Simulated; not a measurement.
# KSrYWO6 (F-43m): band gap by G0W0 on HSE06

Wanted: the fundamental gap of KSrYWO6 (F-43m) with a many-body correction, and what it costs.

Main program and level: unnamed code; HSE06, then G0W0 on it, plane waves, PAW.

**1. The starting structure**

Symmetry: F-43m, No. 216, cubic system. The conventional cell has a = 8.387 Å, b = 8.387 Å, c = 8.387 Å, α = 90.00°, β = 90.00°, γ = 90.00°. K has 12 O at 2.97 Å nearest. Nearest to Sr lie 12 O at 2.97 Å. Nearest to Y lie 6 O at 2.24 Å. Nearest to W lie 6 O at 1.95 Å. Nearest to O lie 1 W at 1.95 Å and 1 Y at 2.24 Å and 2 K at 2.97 Å and 2 Sr at 2.97 Å. Farther neighbours and most contacts between anions are not listed.

The cell and positions are those that the Materials Project relaxed with its own functionals (PBE, PBE+U or r2SCAN), kept fixed. Spin-orbit coupling is left out unless a step names it.

**2. The starting point: HSE06**

HSE06 mixes in a quarter of exact exchange at short range. Exchange couples all pairs of k points, which makes a full band path dear, so levels are read on the mesh and at chosen points.

This step: DFT, HSE06, plane waves, PAW; PAW set soft_1.

The input, input.yaml:

```yaml
crystal:
  lattice:
    - [0.0, 4.19349146, 4.19349146]
    - [4.19349146, 0.0, 4.19349146]
    - [4.19349146, 4.19349146, 0.0]
  atoms:
    - { symbol: K, position: [0.25, 0.25, 0.25] }
    - { symbol: Sr, position: [0.75, 0.75, 0.75] }
    - { symbol: "Y", position: [0.5, 0.5, 0.5] }
    - { symbol: W, position: [0.0, 0.0, 0.0] }
    - { symbol: O, position: [0.76724227, 0.23275773, 0.23275773] }
    - { symbol: O, position: [0.23275773, 0.76724227, 0.76724227] }
    - { symbol: O, position: [0.76724227, 0.76724227, 0.23275773] }
    - { symbol: O, position: [0.23275773, 0.23275773, 0.76724227] }
    - { symbol: O, position: [0.23275773, 0.76724227, 0.23275773] }
    - { symbol: O, position: [0.76724227, 0.23275773, 0.76724227] }
kpoints:
  mp_grid: { grid: [4, 4, 4] }
  band_path:
    path:
      - [0.0, 0.0, 0.0]
      - [-0.5, -0.5, 0.0]
      - [-0.375, -0.375, 0.25]
      - [-0.375, 0.0, 0.375]
      - [0.0, 0.0, 0.5]
      - [-0.5, -0.25, 0.25]
      - [-0.2, -0.2, 0.0]
    npoints: 1
hamiltonian:
  xc: hse06
  pseudopotentials: { kind: paw, paw: { folder: soft_1 } }
scf:
  occupations: { method: fixed }
  n_extra_bands: 7
output:
  eigenvalues: true
```

Launch:

```sh
> dft run input.yaml --threads 2 --pin off --max-ram 92160MiB --backend cuda --events-out ev --progress --plain --runs-dir out --devices 1 --max-vram 13GiB
```

Numbers of over 12 decimals in the logs are rounded to 6 here.

Log:

```text
scf.n_extra_bands = 7 over 40 filled bands (N_el = 80.0): the run solves 47 bands
GPUs: using 1 of 1 available (devices: 1).
Engine: dft, x86_64-unknown-linux-gnu
Pseudopotentials: kind: paw
Pseudopotential: K, paw, valence charge 9, recommended cutoff 420 eV (normal), soft_1/K.paw
Pseudopotential: Sr, paw, valence charge 10, recommended cutoff 420 eV (normal), soft_1/Sr.paw
Pseudopotential: Y, paw, valence charge 11, recommended cutoff 420 eV (normal), soft_1/Y.paw
Pseudopotential: W, paw, valence charge 14, recommended cutoff 420 eV (normal), soft_1/W.paw
Pseudopotential: O, paw, valence charge 6, recommended cutoff 420 eV (normal), soft_1/O.paw
Functional definition: HSE06
  parameter a = 0.25
  parameter omega = 0.11/bohr
  exchange = pbe_x - a*pbe_x_sr(omega) + a*exact_x_sr(omega)
  correlation = pbe_c
davidson cushion auto → on  (no smearing: the cushion is to keep the highest requested band from converging to the state above it; pin scf.eigensolver.cushion to override)
device memory: the entry about to start is reckoned to put 1.8 GiB on a device that reports 52.7 GiB free (of which the cap on the GPU budget leaves the run 13.0 GiB)
GPU FFT provider: cuFFT
GPU libraries: cuBLAS 13.8.2, cuFFT 12.4.0, cuSOLVER 12.3.4
Crystal: 10 atoms, lattice volume = 147.488 Å³
Basis set: ecut = 420 eV, 2891 PW (Γ)
Bands: 47, of which v1, the nominal top of the filled ones, is band 40 counted from 1 (39 counted from 0)
Symmetry: 24 space group operations
Space group: F-43m (ITA 216), of the structure as read, at distance tolerance 5.3e-5 Å
k-points: 8 of 64 (time reversal used)
Non-local potential: K, projectors of the file, l = 0: 3, l = 1: 2, l = 2: 2
Non-local potential: Sr, projectors of the file, l = 0: 3, l = 1: 2, l = 2: 2
Non-local potential: Y, projectors of the file, l = 0: 3, l = 1: 2, l = 2: 2, l = 3: 1
Non-local potential: W, projectors of the file, l = 0: 3, l = 1: 2, l = 2: 2, l = 3: 1
Non-local potential: O, projectors of the file, l = 0: 2, l = 1: 2, l = 2: 1
PAW form: soft (Blöchl's): semilocal exchange-correlation on the pseudo side does not see the compensation charge
PAW frozen core: K, regenerated for the run's functional, and the local potential with it (the file was generated under x = pbe(κ = 0.804, μ = 0.219515), c = pbe(β = 0.066725))
PAW frozen core: Sr, regenerated for the run's functional, and the local potential with it (the file was generated under x = pbe(κ = 0.804, μ = 0.219515), c = pbe(β = 0.066725))
PAW frozen core: Y, regenerated for the run's functional, and the local potential with it (the file was generated under x = pbe(κ = 0.804, μ = 0.219515), c = pbe(β = 0.066725))
PAW frozen core: W, regenerated for the run's functional, and the local potential with it (the file was generated under x = pbe(κ = 0.804, μ = 0.219515), c = pbe(β = 0.066725))
PAW frozen core: O, regenerated for the run's functional, and the local potential with it (the file was generated under x = pbe(κ = 0.804, μ = 0.219515), c = pbe(β = 0.066725))
PAW one-centre angular grid: K, 110 points (default); XC on 64 Gauss nodes
PAW one-centre angular grid: Sr, 110 points (default); XC on 64 Gauss nodes
PAW one-centre angular grid: Y, 590 points (default); XC on 64 Gauss nodes
PAW one-centre angular grid: W, 590 points (default); XC on 64 Gauss nodes
PAW one-centre angular grid: O, 110 points (default); XC on 96 Gauss nodes
Initial density: superposition of atomic densities (chi_scale 0.1, normalization cell, long waves kept (reshape's long-wave potential 0.02 eV rms))
Initial wavefunctions: pseudopotential atomic-orbital guess
GPU buffer pool allocated for 64000 grid points (all kernels)
GPU transforms: local potential and band sums: pruned to the plane-wave sphere, on 40×40×40
Functional: x = pbe(κ = 0.804, μ = 0.219515), c = pbe(β = 0.066725), warm-up for x = pbe(κ = 0.804, μ = 0.219515) + 0.25 (exact − pbe) at short range (hse, ω = 0.207870 Å⁻¹), c = pbe(β = 0.066725); HSE06 as pw.x's `hse` composes it (authors' and Libxc's form: `xc: wpbeh`)
SCF iter   1: F=—  HF=-22740.109603 eV  |F-HF|=—  |Δ(HF+E_count)|=         —  Δρ=8.15e-2  dr2=2.65e1  ethr=1.00e-1  ⟨swp⟩=7.5  Hψ=1188  notcnv=0
preconditioner: auto → none  [insulator: Δε(μ)=3.215 eV  Ē_g=14.161 eV  n_scr=26 (ndim 8)  ℏωp=24.8 eV  f_vac=0.000]
SCF iter   2: F=—  HF=-22739.482971 eV  |F-HF|=—  |Δ(HF+E_count)|=   6.27e-1  Δρ=9.75e-2  dr2=3.57e1  ethr=3.31e-2  ⟨swp⟩=5.8  Hψ=1162  notcnv=0
iter 3 solved again at ethr=1.35e-3 eV; its pass at ethr=3.31e-2 eV (dr2=1.08e0 eV) is discarded
SCF iter   3: F=—  HF=-22733.648302 eV  |F-HF|=—  |Δ(HF+E_count)|=    5.83e0  Δρ=2.61e-2  dr2=1.08e0  ethr=1.35e-3  ⟨swp⟩=4.9  Hψ=1812  notcnv=0
SCF iter   4: F=—  HF=-22733.532502 eV  |F-HF|=—  |Δ(HF+E_count)|=   1.16e-1  Δρ=1.34e-2  dr2=1.17e-1  ethr=1.35e-3  ⟨swp⟩=3.2  Hψ=899  notcnv=0
SCF iter   5: F=—  HF=-22733.589098 eV  |F-HF|=—  |Δ(HF+E_count)|=   5.66e-2  Δρ=5.92e-3  dr2=6.44e-2  ethr=1.46e-4  ⟨swp⟩=4.4  Hψ=1118  notcnv=0  defer=2
SCF iter   6: F=—  HF=-22733.581024 eV  |F-HF|=—  |Δ(HF+E_count)|=   8.07e-3  Δρ=1.20e-3  dr2=9.24e-4  ethr=8.05e-5  ⟨swp⟩=3.5  Hψ=897  notcnv=0
SCF iter   7: F=-22733.582261 eV  HF=-22733.582322 eV  |F-HF|=6.12e-5  |Δ(HF+E_count)|=   1.30e-3  Δρ=2.87e-4  dr2=1.30e-4  ethr=1.15e-6  ⟨swp⟩=4.9  Hψ=1268  notcnv=0
SCF 1 stopped early in 7 iterations: F = -22733.582261 eV  dr2 = 1.30e-4
  greatest PAW one-centre occupation: 1.000 electrons in one spin orbital (limit 2), on the W atom at site 3 (counted from 0), in its partial waves of l = 0
device memory: the entry about to start is reckoned to put 2.3 GiB on a device that reports 52.6 GiB free (of which the cap on the GPU budget leaves the run 13.0 GiB)
GPU FFT provider: cuFFT
GPU libraries: cuBLAS 13.8.2, cuFFT 12.4.0, cuSOLVER 12.3.4
Initial density: handed on by an earlier stage of this run
Initial wavefunctions: those handed on with the density
GPU buffer pool allocated for 64000 grid points (all kernels)
GPU transforms: local potential and band sums: pruned to the plane-wave sphere, on 40×40×40
Functional: x = pbe(κ = 0.804, μ = 0.219515) + 0.25 (exact − pbe) at short range (hse, ω = 0.207870 Å⁻¹), c = pbe(β = 0.066725); HSE06 as pw.x's `hse` composes it (authors' and Libxc's form: `xc: wpbeh`)
Exchange kernel: α = 0.2500, screened, ω = 0.2079 Å⁻¹, Wigner–Seitz truncation, v(0) = 1046.5791 eV·Å³, q-mesh 4×4×4, nearest image of the exchange supercell L = 23.72 Å, pair-density grid 24×24×24, without the augmentation charges, whose exchange is taken in its separable form by FFT convolution over the k-point mesh (sized by the pseudopotential files, 36×36×36 at the most), smooth part of the exact exchange by density-matrix convolution in up to 4.73 GiB of GPU memory as planned if the GPU has room (build and FFT work areas not counted)
Frozen-core exchange: fock
SCF iter   1: F=—  HF=-22738.887911 eV  |F-HF|=—  |Δ(HF+E_count)|=         —  Δρ=1.26e-2  dr2=4.10e-1  ethr=1.63e-6  ⟨swp⟩=8.1  Hψ=2077  notcnv=0
preconditioner: auto → none  [insulator: Δε(μ)=4.168 eV  Ē_g=15.702 eV  n_scr=26 (ndim 8)  ℏωp=24.8 eV  f_vac=0.015]
SCF iter   2: F=—  HF=-22738.799847 eV  |F-HF|=—  |Δ(HF+E_count)|=   8.81e-2  Δρ=5.73e-3  dr2=8.92e-2  ethr=1.63e-6  ⟨swp⟩=5.4  Hψ=1549  notcnv=0
[...]
SCF iter   6: F=—  HF=-22738.811937 eV  |F-HF|=—  |Δ(HF+E_count)|=   1.87e-4  Δρ=2.88e-4  dr2=2.82e-4  ethr=1.25e-6  ⟨swp⟩=2.0  Hψ=832  notcnv=0
SCF iter   7: F=—  HF=-22738.811889 eV  |F-HF|=—  |Δ(HF+E_count)|=   4.76e-5  Δρ=9.64e-5  dr2=5.28e-5  ethr=2.97e-7  ⟨swp⟩=3.8  Hψ=903  notcnv=0
SCF iter   8: F=—  HF=-22738.812084 eV  |F-HF|=—  |Δ(HF+E_count)|=   1.95e-4  Δρ=2.70e-4  dr2=1.86e-4  ethr=2.85e-8  ⟨swp⟩=5.2  Hψ=1131  notcnv=0
SCF iter   9: F=-22738.812034 eV  HF=-22738.812041 eV  |F-HF|=7.89e-6  |Δ(HF+E_count)|=   4.28e-5  Δρ=5.53e-5  dr2=1.02e-5  ethr=2.85e-8  ⟨swp⟩=4.0  Hψ=1125  notcnv=0
SCF 2 stopped early in 9 iterations: F = -22738.812034 eV  dr2 = 1.02e-5
hybrid outer 1: dexx = +4.021e-2 eV, tail = 7.27e-5 eV
GPU FFT provider: cuFFT
GPU libraries: cuBLAS 13.8.2, cuFFT 12.4.0, cuSOLVER 12.3.4
GPU buffer pool allocated for 64000 grid points (all kernels)
GPU transforms: local potential and band sums: pruned to the plane-wave sphere, on 40×40×40
Exchange kernel: α = 0.2500, screened, ω = 0.2079 Å⁻¹, Wigner–Seitz truncation, v(0) = 1046.5791 eV·Å³, q-mesh 4×4×4, nearest image of the exchange supercell L = 23.72 Å, pair-density grid 24×24×24, without the augmentation charges, whose exchange is taken in its separable form by FFT convolution over the k-point mesh (sized by the pseudopotential files, 36×36×36 at the most), smooth part of the exact exchange by density-matrix convolution in up to 4.73 GiB of GPU memory as planned if the GPU has room (build and FFT work areas not counted)
Frozen-core exchange: fock
SCF iter   1: F=—  HF=-22738.811713 eV  |F-HF|=—  |Δ(HF+E_count)|=         —  Δρ=6.73e-5  dr2=3.65e-6  ethr=4.54e-7  ⟨swp⟩=4.2  Hψ=920  notcnv=0
preconditioner: auto → none  [insulator: Δε(μ)=3.790 eV  Ē_g=15.552 eV  n_scr=26 (ndim 8)  ℏωp=24.8 eV  f_vac=0.017]
SCF iter   2: F=—  HF=-22738.811713 eV  |F-HF|=—  |Δ(HF+E_count)|=   2.66e-7  Δρ=3.37e-5  dr2=1.87e-6  ethr=4.28e-9  ⟨swp⟩=4.6  Hψ=1246  notcnv=0
iter 3 solved again at ethr=7.30e-11 eV; its pass at ethr=2.07e-9 eV (dr2=5.84e-8 eV) is discarded
SCF iter   3: F=—  HF=-22738.811713 eV  |F-HF|=—  |Δ(HF+E_count)|=   3.25e-7  Δρ=7.09e-6  dr2=1.53e-7  ethr=7.30e-11  ⟨swp⟩=3.4  Hψ=1863  notcnv=0
SCF iter   4: F=—  HF=-22738.811714 eV  |F-HF|=—  |Δ(HF+E_count)|=   1.39e-6  Δρ=7.84e-6  dr2=1.59e-7  ethr=6.75e-11  ⟨swp⟩=7.2  Hψ=1438  notcnv=0  defer=4
SCF iter   5: F=-22738.811714 eV  HF=-22738.811714 eV  |F-HF|=2.29e-9  |Δ(HF+E_count)|=   3.76e-8  Δρ=1.40e-6  dr2=4.12e-9  ethr=6.75e-11  ⟨swp⟩=3.8  Hψ=1040  notcnv=0
SCF 3 converged in 5 iterations: F = -22738.811714 eV  dr2 = 4.12e-9
hybrid outer 2: dexx = +1.512e-6 eV, tail = 2.85e-8 eV, Δε = 5.77e-3 eV (about 1.20e-4 eV left of the loop's levels)
device memory: the entry about to start is reckoned to put 1.0 GiB on a device that reports 59.0 GiB free (of which the cap on the GPU budget leaves the run 13.0 GiB)
NSCF: frozen V_eff on 7 k-points
hybrid SCF converged: 2 outer / 14 inner (+7 warm-up), last move |dexx| = 1.51e-6 eV, tail = 2.85e-8 eV
Stability not checked: this state was not tested for a lower state beside it, because the functional holds exact exchange (a hybrid, or Hartree-Fock), whose exchange loop this test does not read (fock_operator; see scf.lower_state_search)
Free energy (F): -22738.811714 eV
Frozen-core exchange: fock
Harris-Foulkes:  -22738.811714 eV  (|F-HF|=2.29e-9)
Internal energy: -22738.811714 eV  (E = F + TS)
E sigma→0 (E₀):  -22738.811714 eV
Fermi energy:    6.730732 eV
--- Per-component energies (eV) ---
  E_band       = -672.228422
  E_kinetic    = 2230.326048
  E_local      = -4911.797452  (includes V_loc(G=0)·N_el)
  E_nonlocal   = 550.992672
  E_hartree    = 1723.736824
  E_xc         = -949.136869
  E_vxc        = -1038.940729  (∫ρ·V_xc dr)
  E_exx        = -230.940398  (= α·E_x^exact, valence–valence)
  E_paw        = -15851.483868  (= ΣΔE_a)
  E_vpaw       = -488.408482  (= ΣTr[D̂ρ^β])
  E_aug_tail   = 0.004685  (compensation charges beyond the density's cutoff)
  E_ewald      = -5296.536313
  E_core_change = -3.977043  (= ΣΔE_core)
  E_smearing   = -0.000000  (= −TS)
  E_closure    = -0.000000  (closes the sum)
  Σ components = -22738.811714   (vs F -22738.811714, Δ=-3.64e-12)
--- Band table (eV; the first three rows and the last of 8) ---
  k-point 0: bands = [... 36 lower, 6.1207, 6.7307, 6.7307, 6.7307, 10.5588, 10.5588, 10.5588, 13.1164, ... 3 higher]
  k-point 1: bands = [... 36 lower, 5.8319, 6.4794, 6.4794, 6.5931, 10.9464, 11.0569, 11.0569, 13.8871, ... 3 higher]
  k-point 2: bands = [... 36 lower, 5.9661, 6.1884, 6.1884, 6.3938, 11.3612, 11.5376, 11.5376, 14.3775, ... 3 higher]
  k-point 7: bands = [... 36 lower, 5.6112, 5.6168, 6.2294, 6.3460, 11.3550, 11.3577, 11.9955, 14.8330, ... 3 higher]
```

The job ended after 34 s (1 × NVIDIA H100 80GB HBM3 (shared by 6 runs) with 2 threads of AMD EPYC 7R13 (Zen 3), shared host; peak memory 1.4 GiB; 51 s of CPU time).

The column dr2 measures how far the density is from self-consistency, as an energy; F and HF (Harris–Foulkes) agree once it is small.

Numbers from this step:

```yaml
gap: 3.791 eV
valence_top_at: Γ
conduction_bottom_at: X
least_direct_gap: 3.825 eV
exact_exchange_fraction: 0.25
```

The gap is indirect, with the least direct gap 0.03 eV higher.

(Part 1 of 2 ends here.)

[Paths, hosts, dates, memory and timing lines, banners, echoed tables and standing remarks are left out of the program output.]

[Logs are printed without paths, hosts, clocks, repeated set-up lines and the standing remarks that a program may print on its own settings, such as how far it seeks lower states.]

[Runs of the session that timed out or met a known fault of the program may be left out.]

[Cells called generated may have been cut or substituted from an entry of the Crystallography Open Database or the Materials Project.]

[Hosts, paths, dates, database ids (printed as entryN), source tags and the programs' standing remarks are cut or masked in the printed files.]
